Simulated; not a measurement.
# hypothetical GdMnC2: parallel and opposed starts

A self-consistent run ends on one state, which hangs on the start. Several orders of hypothetical GdMnC2 are therefore started and their energies compared.

Method: PBE with U = 6 eV on Gd f; plane-wave spin-polarised DFT, collinear, default PAW files, relaxation of atoms and cell.

## Step 1: Set-up

It takes space group Amm2 (No. 38, orthorhombic). The conventional cell has a = 3.642 Å, b = 4.602 Å, c = 6.066 Å, α = 90.00°, β = 90.00°, γ = 90.00°. Nearest to Gd lie 8 C at 2.64 to 2.73 Å. Nearest to Mn lie 4 C at 1.96 to 2.01 Å. C has 1 C at 1.43 Å and 2 Mn at 1.96 to 2.01 Å and 4 Gd at 2.64 to 2.73 Å nearest. invented: HoFeC2 (Amm2) with Gd for Ho, Mn for Fe. Farther neighbours are not listed.

## Step 2: A first, coarse relaxation

Cell and atoms are relaxed together, until forces and stress fall under their thresholds.

File input.yaml:

```yaml
crystal:
  lattice:
    - [3.64184, 0.0, 0.0]
    - [0.0, 2.30106, 3.032863]
    - [0.0, -2.30106, 3.032863]
  atoms:
    - { symbol: Gd, position: [0.0, 0.00820308, 0.00820308], spin: 7.0 }
    - { symbol: Mn, position: [0.5, 0.60823139, 0.60823139], spin: 3.5 }
    - { symbol: C, position: [0.5, 0.45506815, 0.14349738] }
    - { symbol: C, position: [0.5, 0.14349738, 0.45506815] }
magnetization:
  spin_polarized: true
kpoints:
  mp_grid: { grid: [8, 8, 8] }
hamiltonian:
  xc: pbe
  hubbard:
    sites: [{ species: Gd, l: f, u_eff: 6.0 }]
    projectors: ortho-atomic
scf:
  occupations: { method: fermi_dirac, width: 0.1 }
  lower_state_search: "off"
relax:
  adjacent_minimum: "off"
  f_tol: 0.05
  max_steps: 40
  cell: { stress_tol: 0.5 }
```

Command:

```console
dft run input.yaml --threads 2 --pin off --max-ram 5120MiB --backend cpu --events-out ev --progress --plain --runs-dir out
```

Numbers of over 12 decimals in the logs are rounded to 6 here.

The program printed:

```text
Engine: dft, aarch64-unknown-linux-gnu
Pseudopotentials: kind: paw
Pseudopotential: Gd, paw, valence charge 18, recommended cutoff 420 eV (normal), Gd.paw
Pseudopotential: Mn, paw, valence charge 15, recommended cutoff 420 eV (normal), Mn.paw
Pseudopotential: C, paw, valence charge 4, recommended cutoff 420 eV (normal), C.paw
Functional definition: PBE
  parameter kappa = 0.804
  parameter beta = 0.066725
  exchange = pbe_x(kappa = kappa, mu = beta*pi^2/3)
  correlation = pbe_c(beta = beta)
Crystal: 4 atoms, lattice volume = 50.831 Å³
Basis set: ecut = 420 eV, 985 PW (Γ), exchange–correlation on 50×54×54 points (8 copies of the dense FFT grid, shifted against one another)
Bands: 31, of which v1, the nominal top of the filled ones, is band 21 counted from 1 (20 counted from 0)
Symmetry: 4 space group operations
Space group: Amm2 (ITA 38), of the structure as read, at distance tolerance 3.7e-5 Å
Magnetic group: BNS 38.187 (UNI 285), of the structure as read, at distance tolerance 3.7e-5 Å
k-points: 105 of 512 (time reversal used)
Non-local potential: Gd, projectors of the file, l = 0: 3, l = 1: 2, l = 2: 2, l = 3: 3
Non-local potential: Mn, projectors of the file, l = 0: 3, l = 1: 2, l = 2: 3, l = 3: 1
Non-local potential: C, projectors of the file, l = 0: 2, l = 1: 2, l = 2: 1
PAW form: soft (Blöchl's): semilocal exchange-correlation on the pseudo side does not see the compensation charge
PAW one-centre angular grid: Gd, 590 points (default); XC on 64 Gauss nodes
PAW one-centre angular grid: Mn, 590 points (default); XC on 64 Gauss nodes
PAW one-centre angular grid: C, 110 points (default); XC on 64 Gauss nodes
Initial density: superposition of atomic densities (chi_scale 0.1, normalization cell, long waves kept (reshape's long-wave potential 0.00 eV rms))
Starting moments: Σ|m| = 10.5 μB on 2 of 4 sites
Initial wavefunctions: pseudopotential atomic-orbital guess
Functional: x = pbe(κ = 0.804, μ = 0.219515), c = pbe(β = 0.066725)
SCF iter   1: F=—  HF=-13730.485199 eV  |F-HF|=—  |Δ(HF+E_count)|=         —  Δρ=2.42e-1 (↑2.00e-1 ↓2.42e-1)  dr2=2.84e0  dr2_m=2.24e1  M=9.719 μB ∫|m|=10.107 μB  β_m=0.30  ethr=3.10e-3  ⟨swp⟩=5.4  Hψ=22993  notcnv=0
preconditioner: auto → Kerker (q_TF=auto, 2.632 Å⁻¹)  [metal: Δε(μ)=0.004 eV  Ē_g=11.948 eV  σ=0.100 eV  W_gap=0.01  n_scr=16 (ndim 8)  ℏωp=29.0 eV  f_vac=0.000  D(μ)=1.83/eV (n_scr^D=16)]
spin=Collinear: Kerker preconditioning applied to the charge; magnetization (m = ρ↑ − ρ↓) channel mixes plain (no charge-response kernel on spin).
SCF iter   2: F=—  HF=-13731.846811 eV  |F-HF|=—  |Δ(HF+E_count)|=    1.36e0  Δρ=1.73e-1 (↑1.49e-1 ↓1.73e-1)  dr2=1.30e0  dr2_m=1.19e1  M=9.564 μB ∫|m|=9.959 μB  β_m=0.30  ethr=3.10e-3  ⟨swp⟩=2.5  Hψ=12025  notcnv=0  defer=297
SCF iter   3: F=—  HF=-13732.580743 eV  |F-HF|=—  |Δ(HF+E_count)|=   7.34e-1  Δρ=1.19e-1 (↑1.16e-1 ↓1.19e-1)  dr2=1.88e-1  dr2_m=6.38e0  M=9.459 μB ∫|m|=9.869 μB  β_m=0.30  ethr=3.10e-3  ⟨swp⟩=2.2  Hψ=11301  notcnv=0  defer=300
SCF iter   4: F=—  HF=-13733.032790 eV  |F-HF|=—  |Δ(HF+E_count)|=   4.52e-1  Δρ=8.55e-2 (↑8.40e-2 ↓8.55e-2)  dr2=8.86e-2  dr2_m=3.34e0  M=9.361 μB ∫|m|=9.776 μB  β_m=0.30  ethr=4.59e-4  ⟨swp⟩=2.5  Hψ=12045  notcnv=0  defer=301
SCF iter   5: F=—  HF=-13733.274062 eV  |F-HF|=—  |Δ(HF+E_count)|=   2.41e-1  Δρ=6.12e-2 (↑6.12e-2 ↓6.07e-2)  dr2=2.24e-2  dr2_m=1.73e0  M=9.301 μB ∫|m|=9.728 μB  β_m=0.30  ethr=2.16e-4  ⟨swp⟩=2.5  Hψ=10991  notcnv=0  defer=301
SCF iter   6: F=—  HF=-13733.409474 eV  |F-HF|=—  |Δ(HF+E_count)|=   1.35e-1  Δρ=4.42e-2 (↑4.42e-2 ↓4.31e-2)  dr2=3.74e-3  dr2_m=8.87e-1  M=9.259 μB ∫|m|=9.692 μB  β_m=0.30  ethr=5.45e-5  ⟨swp⟩=2.4  Hψ=12303  notcnv=0  defer=301
[...]
SCF iter  15: F=-13733.570056 eV  HF=-13733.570056 eV  |F-HF|=3.06e-8  |Δ(HF+E_count)|=   3.68e-7  Δρ=1.18e-5 (↑7.12e-6 ↓1.18e-5)  dr2=9.87e-8  dr2_m=2.15e-8  M=8.997 μB ∫|m|=9.388 μB  ethr=2.44e-10  ⟨swp⟩=3.9  Hψ=26621  notcnv=0
SCF 1 converged in 15 iterations: F = -13733.570056 eV  dr2 = 9.87e-8
[...]
relax step   1: F+E_penalty+E_count = -13733.57005625 eV  Δ(F+E_penalty+E_count) = +0.000e0 eV  max|allowed force component| = 3.295e-1 eV/Å  Δτ_max = 0.0000 Å  P = +2.134 GPa  Ω = 50.831 Å³  (15 SCF iters, dr2 threshold 1.00e-7 eV, accepted)
[...]
relax step   2: F+E_penalty+E_count = -13733.56360343 eV  Δ(F+E_penalty+E_count) = +6.453e-3 eV  max|allowed force component| = 2.889e-1 eV/Å  Δτ_max = 0.0307 Å  P = -2.863 GPa  Ω = 53.215 Å³  energy of the carried Pulay correction = -3.220e-3 eV  (10 SCF iters, dr2 threshold 4.00e-7 eV, rejected (line search))
[...]
relax step   4: F+E_penalty+E_count = -13733.58577830 eV  Δ(F+E_penalty+E_count) = -5.666e-4 eV  max|allowed force component| = 1.878e-1 eV/Å  Δτ_max = 0.0071 Å  P = -0.513 GPa  Ω = 52.038 Å³  energy of the carried Pulay correction = -1.649e-3 eV  (7 SCF iters, dr2 threshold 4.00e-7 eV, accepted)
[...]
relax step   6: F+E_penalty+E_count = -13733.58858335 eV  Δ(F+E_penalty+E_count) = -1.794e-3 eV  max|allowed force component| = 4.000e-2 eV/Å  Δτ_max = 0.0000 Å  P = -0.036 GPa  Ω = 51.943 Å³  stress off target by 4.82e-2 GPa  SCF on the basis re-selected at this cell (its energy is not comparable with the rows above)  (6 SCF iters)
basis re-selected at this cell: Δ(F+E_penalty+E_count) = -1.794e-3 eV, ΔP = +0.050 GPa vs the last step (what re-selecting the basis moved, of the pressure what is left beyond the Pulay correction that the steps carried, after the strain that the cell walked since its last selection, with what the two solves' SCF thresholds leave and, on support functions, any second-order correction that the steps lacked; it is no m [...]
SCF converged after 6 iterations
Magnetization: 9.0209 μB (25.0104 up, 15.9896 down)
Absolute magnetization: 9.4395 μB (∫|ρ↑−ρ↓|, with the PAW one-centre terms)
Spin contamination: 0.1198 ħ² per cell (⟨S²⟩ above its minimum at these occupations)
Per-site moments (μB) at R_I (Å): [(6.942855, 1.089827), (1.808254, 0.807518), (-0.040336, 0.586792), (-0.040336, 0.586792)]
Free energy (F): -13733.588583 eV
Harris-Foulkes:  -13733.588583 eV  (|F-HF|=1.08e-9)
Internal energy: -13733.532816 eV  (E = F + TS)
E sigma→0 (E₀):  -13733.560700 eV
Entropy (-TS):   -0.055767 eV (-13.942 meV/atom)
Fermi energy:    14.806584 eV
--- Per-component energies (eV) ---
  E_band       = -194.016805
  E_kinetic    = 890.396234
  E_local      = -4061.845854  (includes V_loc(G=0)·N_el)
  E_nonlocal   = 577.295502
  E_hartree    = 1676.105174
  E_xc         = -446.481238
  E_vxc        = -522.072967  (∫ρ·V_xc dr)
  E_hubbard    = 0.147279  (on-site DFT+U / exact-exchange correction)
  E_vhub       = -20.806233  (the Hubbard potential's part of the band-sum identity)
  E_paw        = -7943.187004  (= ΣΔE_a)
  E_vpaw       = -409.195644  (= ΣTr[D̂ρ^β])
  E_aug_tail   = 0.000004  (compensation charges beyond the density's cutoff)
  E_ewald      = -4425.962913
  E_smearing   = -0.055767  (= −TS)
  E_closure    = 0.000000  (closes the sum)
  Σ components = -13733.588583   (vs F -13733.588583, Δ=0.00e0)
--- Forces (eV/Å), atoms counted from 1 ---
  atom   1  Gd     0.00000000     0.00000000     0.02431550
  atom   2  Mn     0.00000000     0.00000000    -0.00057446
  atom   3  C      0.00000000    -0.03999742    -0.01187115
  atom   4  C     -0.00000000     0.03999742    -0.01187115
  max |Σ_I F_I| component: 1.27e-6 eV/Å
--- Stress (GPa, compression-positive) ---
       -0.048245      -0.000000       0.000000
       -0.000000      -0.027673      -0.000000
        0.000000      -0.000000      -0.032295
  P = ⅓ Tr σ = -0.0361 GPa (-0.361 kbar)
Occupation matrices written to <dir>
--- Relaxed structure (5 steps of the walk, 4 accepted, 1 SCFs on fresh bases) ---
  F+E_penalty+E_count = -13733.58858335 eV   max|allowed force component| = 4.000e-2 eV/Å   (the final SCF, on the basis selected at the relaxed cell)
  cell:  # Å, volume = 51.9430 Å³
    - [3.719075, 0.0, 0.0]
    - [0.0, 2.308685, 3.024806]
    - [0.0, -2.308685, 3.024806]
  atoms:
    - { symbol: Gd, position: [0.0, 0.010196, 0.010196] }
    - { symbol: Mn, position: [0.5, 0.610233, 0.610233] }
    - { symbol: C, position: [0.5, 0.451326, 0.143245] }
    - { symbol: C, position: [0.5, 0.143245, 0.451326] }
```

It took 2.6 min on 2 threads of Arm Neoverse V1, shared host; peak memory 0.71 GiB; 4.9 min of CPU time.

The steps of the relaxation:

```tsv
step	energy less that of the first step (eV)	largest force component (eV/Å)	pressure (GPa)	volume (Å³)
1	0.0000	0.3295	2.13	50.83
2	0.0065	0.2889	-2.86	53.21
3	-0.0152	0.1530	-0.36	52.00
4	-0.0157	0.1878	-0.51	52.04
5	-0.0167	0.0400	-0.09	51.94
6*	-0.0185	0.0400	-0.04	51.94
```

Relaxation steps marked * repeat the geometry before them on a plane-wave basis chosen anew for their cell, so energy and pressure can jump there. Relaxation step 2 was tried and not accepted.

Forces are held to the 4 operations that the run works with; a distortion that breaks them can't arise in this run.

```tsv
conventional cell, symmetrised	before	after	change
a (Å)	3.642	3.719	+2.1 %
b (Å)	4.602	4.617	+0.3 %
c (Å)	6.066	6.050	-0.3 %
volume (Å³/atom)	12.71	12.99	+2.2 %
```

The atoms that moved most (Å, as changes of fractional coordinates times the final cell):

```tsv
atom	dx	dy	dz	length
C4	0.000	0.008	-0.012	0.015
C3	0.000	-0.008	-0.012	0.015
Mn2	0.000	0.000	0.012	0.012
Gd1	0.000	0.000	0.012	0.012
```

The relaxation ends with a largest force component of 0.040 eV/Å and a pressure of -0.04 GPa.

## Step 3: Relaxation

This relaxation starts from the cell in which the run before ended, with a plane-wave basis chosen for that cell.

input.yaml, the sections that differ from step 2:

```yaml
crystal:
  lattice:
    - [3.71907526, 0.0, 0.0]
    - [0.0, 2.30868473, 3.02480601]
    - [0.0, -2.30868473, 3.02480601]
  atoms:
    - { symbol: Gd, position: [0.0, 0.01019565, 0.01019565], spin: 7.0 }
    - { symbol: Mn, position: [0.5, 0.61023273, 0.61023273], spin: 3.5 }
    - { symbol: C, position: [0.5, 0.45132643, 0.14324519] }
    - { symbol: C, position: [0.5, 0.14324519, 0.45132643] }
kpoints:
  mp_grid: { grid: [10, 10, 10] }
relax:
  adjacent_minimum: "off"
  f_tol: 0.01
  max_steps: 60
  cell: {}
# magnetization, hamiltonian, scf: as in step 2
```

The program printed:

```text
[...]
Crystal: 4 atoms, lattice volume = 51.943 Å³
Basis set: ecut = 420 eV, 1013 PW (Γ), exchange–correlation on 50×54×54 points (8 copies of the dense FFT grid, shifted against one another)
Bands: 31, of which v1, the nominal top of the filled ones, is band 21 counted from 1 (20 counted from 0)
Symmetry: 4 space group operations
[...]
k-points: 186 of 1000 (time reversal used)
[...]
Starting moments: Σ|m| = 10.5 μB on 2 of 4 sites
[...]
SCF iter   1: F=—  HF=-13730.526103 eV  |F-HF|=—  |Δ(HF+E_count)|=         —  Δρ=2.40e-1 (↑1.98e-1 ↓2.40e-1)  dr2=2.91e0  dr2_m=2.24e1  M=9.753 μB ∫|m|=10.149 μB  β_m=0.30  ethr=3.10e-3  ⟨swp⟩=5.4  Hψ=40468  notcnv=0
[...]
SCF iter  15: F=-13733.588380 eV  HF=-13733.588380 eV  |F-HF|=2.87e-9  |Δ(HF+E_count)|=   4.11e-7  Δρ=1.12e-5 (↑5.56e-6 ↓1.12e-5)  dr2=7.14e-8  dr2_m=2.18e-8  M=9.012 μB ∫|m|=9.432 μB  ethr=2.44e-10  ⟨swp⟩=3.9  Hψ=46250  notcnv=0
SCF 1 converged in 15 iterations: F = -13733.588380 eV  dr2 = 7.14e-8
[...]
relax step   1: F+E_penalty+E_count = -13733.58838022 eV  Δ(F+E_penalty+E_count) = +0.000e0 eV  max|allowed force component| = 3.737e-2 eV/Å  Δτ_max = 0.0000 Å  P = -0.066 GPa  Ω = 51.943 Å³  (15 SCF iters, dr2 threshold 1.00e-7 eV, accepted)
[...]
relax step   2: F+E_penalty+E_count = -13733.58844774 eV  Δ(F+E_penalty+E_count) = -6.751e-5 eV  max|allowed force component| = 1.992e-2 eV/Å  Δτ_max = 0.0056 Å  P = +0.000 GPa  Ω = 51.935 Å³  energy of the carried Pulay correction = +1.132e-5 eV  (7 SCF iters, dr2 threshold 8.73e-8 eV, accepted)
[...]
relax step   4: F+E_penalty+E_count = -13733.58847437 eV  Δ(F+E_penalty+E_count) = +1.332e-5 eV  max|allowed force component| = 9.529e-3 eV/Å  Δτ_max = 0.0000 Å  P = -0.006 GPa  Ω = 51.935 Å³  stress off target by 5.92e-2 GPa  SCF on the basis re-selected at this cell (its energy is not comparable with the rows above)  (7 SCF iters)
[...]
relax step   6: F+E_penalty+E_count = -13733.58847947 eV  Δ(F+E_penalty+E_count) = -8.980e-6 eV  max|allowed force component| = 3.282e-3 eV/Å  Δτ_max = 0.0000 Å  P = -0.003 GPa  Ω = 51.939 Å³  stress off target by 8.72e-3 GPa  SCF on the basis re-selected at this cell (its energy is not comparable with the rows above)  (6 SCF iters)
[...]
SCF converged after 6 iterations
Magnetization: 9.0121 μB (25.0060 up, 15.9940 down)
Absolute magnetization: 9.4335 μB (∫|ρ↑−ρ↓|, with the PAW one-centre terms)
[...]
Per-site moments (μB) at R_I (Å): [(6.941525, 1.088260), (1.804208, 0.807616), (-0.040462, 0.586433), (-0.040462, 0.586433)]
Free energy (F): -13733.588479 eV
[...]
Internal energy: -13733.533069 eV  (E = F + TS)
E sigma→0 (E₀):  -13733.560774 eV
Entropy (-TS):   -0.055411 eV (-13.853 meV/atom)
Fermi energy:    14.808815 eV
[...]
--- Forces (eV/Å), atoms counted from 1 ---
  atom   1  Gd    -0.00000000     0.00000000     0.00003293
  atom   2  Mn     0.00000000     0.00000000     0.00018470
  atom   3  C     -0.00000000    -0.00328236    -0.00010776
  atom   4  C     -0.00000000     0.00328236    -0.00010776
  max |Σ_I F_I| component: 2.10e-6 eV/Å
--- Stress (GPa, compression-positive) ---
       -0.008630      -0.000000       0.000000
       -0.000000      -0.008535       0.000000
        0.000000       0.000000       0.008723
  P = ⅓ Tr σ = -0.0028 GPa (-0.028 kbar)
Occupation matrices written to <dir>
--- Relaxed structure (4 steps of the walk, 4 accepted, 2 SCFs on fresh bases) ---
[...]
cell:  # Å, volume = 51.9387 Å³
    - [3.719263, 0, -3.5146260654765636e-19]
    - [-2.85852296674311e-19, 2.309804, 3.022937]
    - [-2.8585229667431455e-19, -2.309804, 3.022937]
  atoms:
    - { symbol: Gd, position: [1.4349961273538413e-19, 0.010725, 0.010725] }
    - { symbol: Mn, position: [0.5, 0.610176, 0.610176] }
    - { symbol: C, position: [0.5, 0.450921, 0.143177] }
    - { symbol: C, position: [0.5, 0.143177, 0.450921] }
```

Elapsed: 4 min, on 2 threads; peak memory 0.98 GiB.

Little changed from the start: no atom moved by 0.005 Å and no cell edge by 0.1 %.

## Step 4: Start 1: ferro ++

The first start has every moment pointing the same way.

input.yaml, the sections that differ from step 3:

```yaml
crystal:
  lattice:
    - [3.71926279, 0.0, 0.0]
    - [0.0, 2.30980374, 3.022937]
    - [0.0, -2.30980374, 3.022937]
  atoms:
    - { symbol: Gd, position: [0.0, 0.01072538, 0.01072538], spin: 7.0 }
    - { symbol: Mn, position: [0.5, 0.61017603, 0.61017603], spin: 3.5 }
    - { symbol: C, position: [0.5, 0.45092114, 0.14317744] }
    - { symbol: C, position: [0.5, 0.14317744, 0.45092114] }
checkpoint:
  write: ground.run
  compress: false
  write_wavefunctions: false
  write_every: 100000
# magnetization, kpoints, hamiltonian, scf: as in step 3
# relax: removed
```

The program printed:

```text
[...]
Crystal: 4 atoms, lattice volume = 51.939 Å³
Basis set: ecut = 420 eV, 1013 PW (Γ)
Bands: 31, of which v1, the nominal top of the filled ones, is band 21 counted from 1 (20 counted from 0)
Symmetry: 4 space group operations
[...]
k-points: 186 of 1000 (time reversal used)
[...]
Starting moments: Σ|m| = 10.5 μB on 2 of 4 sites
[...]
SCF iter   1: F=—  HF=-13730.527757 eV  |F-HF|=—  |Δ(HF+E_count)|=         —  Δρ=2.40e-1 (↑1.98e-1 ↓2.40e-1)  dr2=2.92e0  dr2_m=2.24e1  M=9.754 μB ∫|m|=10.151 μB  β_m=0.30  ethr=3.10e-3  ⟨swp⟩=5.4  Hψ=40395  notcnv=0
[...]
SCF iter  18: F=-13733.588478 eV  HF=-13733.588478 eV  |F-HF|=5.07e-10  |Δ(HF+E_count)|=   6.42e-7  Δρ=1.35e-6 (↑7.91e-7 ↓1.35e-6)  dr2=1.74e-9  dr2_m=1.25e-10  M=9.012 μB ∫|m|=9.433 μB  ethr=1.67e-10  ⟨swp⟩=1.2  Hψ=33106  notcnv=0
SCF 1 converged in 18 iterations: F = -13733.588478 eV  dr2 = 1.74e-9
[...]
SCF converged after 18 iterations
an eigenvalue changed by more than its tolerance at an iteration that met the thresholds in force, so the SCF went on 2 times, its first undamped step at iteration 16: the last check found none over its tolerance
Magnetization: 9.0121 μB (25.0060 up, 15.9940 down)
Absolute magnetization: 9.4335 μB (∫|ρ↑−ρ↓|, with the PAW one-centre terms)
[...]
Per-site moments (μB) at R_I (Å): [(6.941522, 1.088260), (1.804230, 0.807616), (-0.040461, 0.586433), (-0.040461, 0.586433)]
Free energy (F): -13733.588478 eV
[...]
Internal energy: -13733.533069 eV  (E = F + TS)
E sigma→0 (E₀):  -13733.560774 eV
Entropy (-TS):   -0.055409 eV (-13.852 meV/atom)
Fermi energy:    14.808812 eV
[...]
Occupation matrices written to <dir>
```

Elapsed: 83 s, on 2 threads; peak memory 0.84 GiB; 2.6 min of CPU time.

In the SCF lines HF is the Harris–Foulkes energy and dr2 the Hartree energy of the density residual, in eV; the loop may stop once dr2 is under the threshold and the program's other checks hold. Hψ counts applications of the Hamiltonian.

Site moment by atom:

```tsv
atom	site moment (μB)
Gd1	6.94
Mn2	1.80
C3	-0.04
C4	-0.04
```

The run ends ferromagnetic, with moments up to 6.94 μB.

## Step 5: Run 2 (ferri +−)

Now an order with opposed moments, at the same cutoff and smearing.

input.yaml: that of step 4 with these lines changed.

```diff
@@ -7,3 +7,3 @@
     - { symbol: Gd, position: [0.0, 0.01072538, 0.01072538], spin: 7.0 }
-    - { symbol: Mn, position: [0.5, 0.61017603, 0.61017603], spin: 3.5 }
+    - { symbol: Mn, position: [0.5, 0.61017603, 0.61017603], spin: -3.5 }
     - { symbol: C, position: [0.5, 0.45092114, 0.14317744] }
```

The program printed:

```text
[...]
Crystal: 4 atoms, lattice volume = 51.939 Å³
Basis set: ecut = 420 eV, 1013 PW (Γ)
Bands: 31, of which v1, the nominal top of the filled ones, is band 21 counted from 1 (20 counted from 0)
Symmetry: 4 space group operations
[...]
k-points: 186 of 1000 (time reversal used)
[...]
Starting moments: Σ|m| = 10.5 μB on 2 of 4 sites
[...]
SCF iter   1: F=—  HF=-13730.932244 eV  |F-HF|=—  |Δ(HF+E_count)|=         —  Δρ=2.39e-1 (↑1.97e-1 ↓2.39e-1)  dr2=2.82e0  dr2_m=2.22e1  M=4.898 μB ∫|m|=10.200 μB  β_m=0.30  ethr=3.10e-3  ⟨swp⟩=5.4  Hψ=40749  notcnv=0  defer=7
[...]
SCF iter  16: F=-13733.659674 eV  HF=-13733.659674 eV  |F-HF|=4.24e-9  |Δ(HF+E_count)|=   8.35e-9  Δρ=2.22e-6 (↑2.22e-6 ↓1.80e-6)  dr2=7.53e-9  dr2_m=1.28e-10  M=5.061 μB ∫|m|=9.683 μB  ethr=2.44e-10  ⟨swp⟩=2.8  Hψ=21984  notcnv=0
SCF 1 converged in 16 iterations: F = -13733.659674 eV  dr2 = 7.53e-9
[...]
SCF converged after 16 iterations
Magnetization: 5.0611 μB (23.0305 up, 17.9695 down)
Absolute magnetization: 9.6831 μB (∫|ρ↑−ρ↓|, with the PAW one-centre terms)
[...]
Per-site moments (μB) at R_I (Å): [(7.007094, 1.088260), (-1.909686, 0.807616), (0.014946, 0.586433), (0.014946, 0.586433)]
Free energy (F): -13733.659674 eV
[...]
Internal energy: -13733.610906 eV  (E = F + TS)
E sigma→0 (E₀):  -13733.635290 eV
Entropy (-TS):   -0.048768 eV (-12.192 meV/atom)
Fermi energy:    14.854022 eV
[...]
Occupation matrices written to <dir>
```

Wall time 63 s (2 threads); peak memory 0.85 GiB.

Site moment by atom:

```tsv
atom	site moment (μB)
Gd1	7.01
Mn2	-1.91
C3	0.01
C4	0.01
```

The run ends ferrimagnetic, with moments up to 7.01 μB, 17.8 meV an atom below the first run in free energy.

(Part 1 of 2 ends here.)

[Logs and program files are shortened in this print: banners, set-up blocks, solver, clock and traceback lines can be left out without a mark of their own.]

[Logs are printed without paths, hosts, clocks, repeated set-up lines and the standing remarks that a program may print on its own settings, such as how far it seeks lower states.]

[Hosts, paths, dates, database ids (printed as entryN), source tags and the programs' standing remarks are cut or masked in the printed files.]

[Where a cell is said to come from a database of computed structures, the database is the Materials Project.]
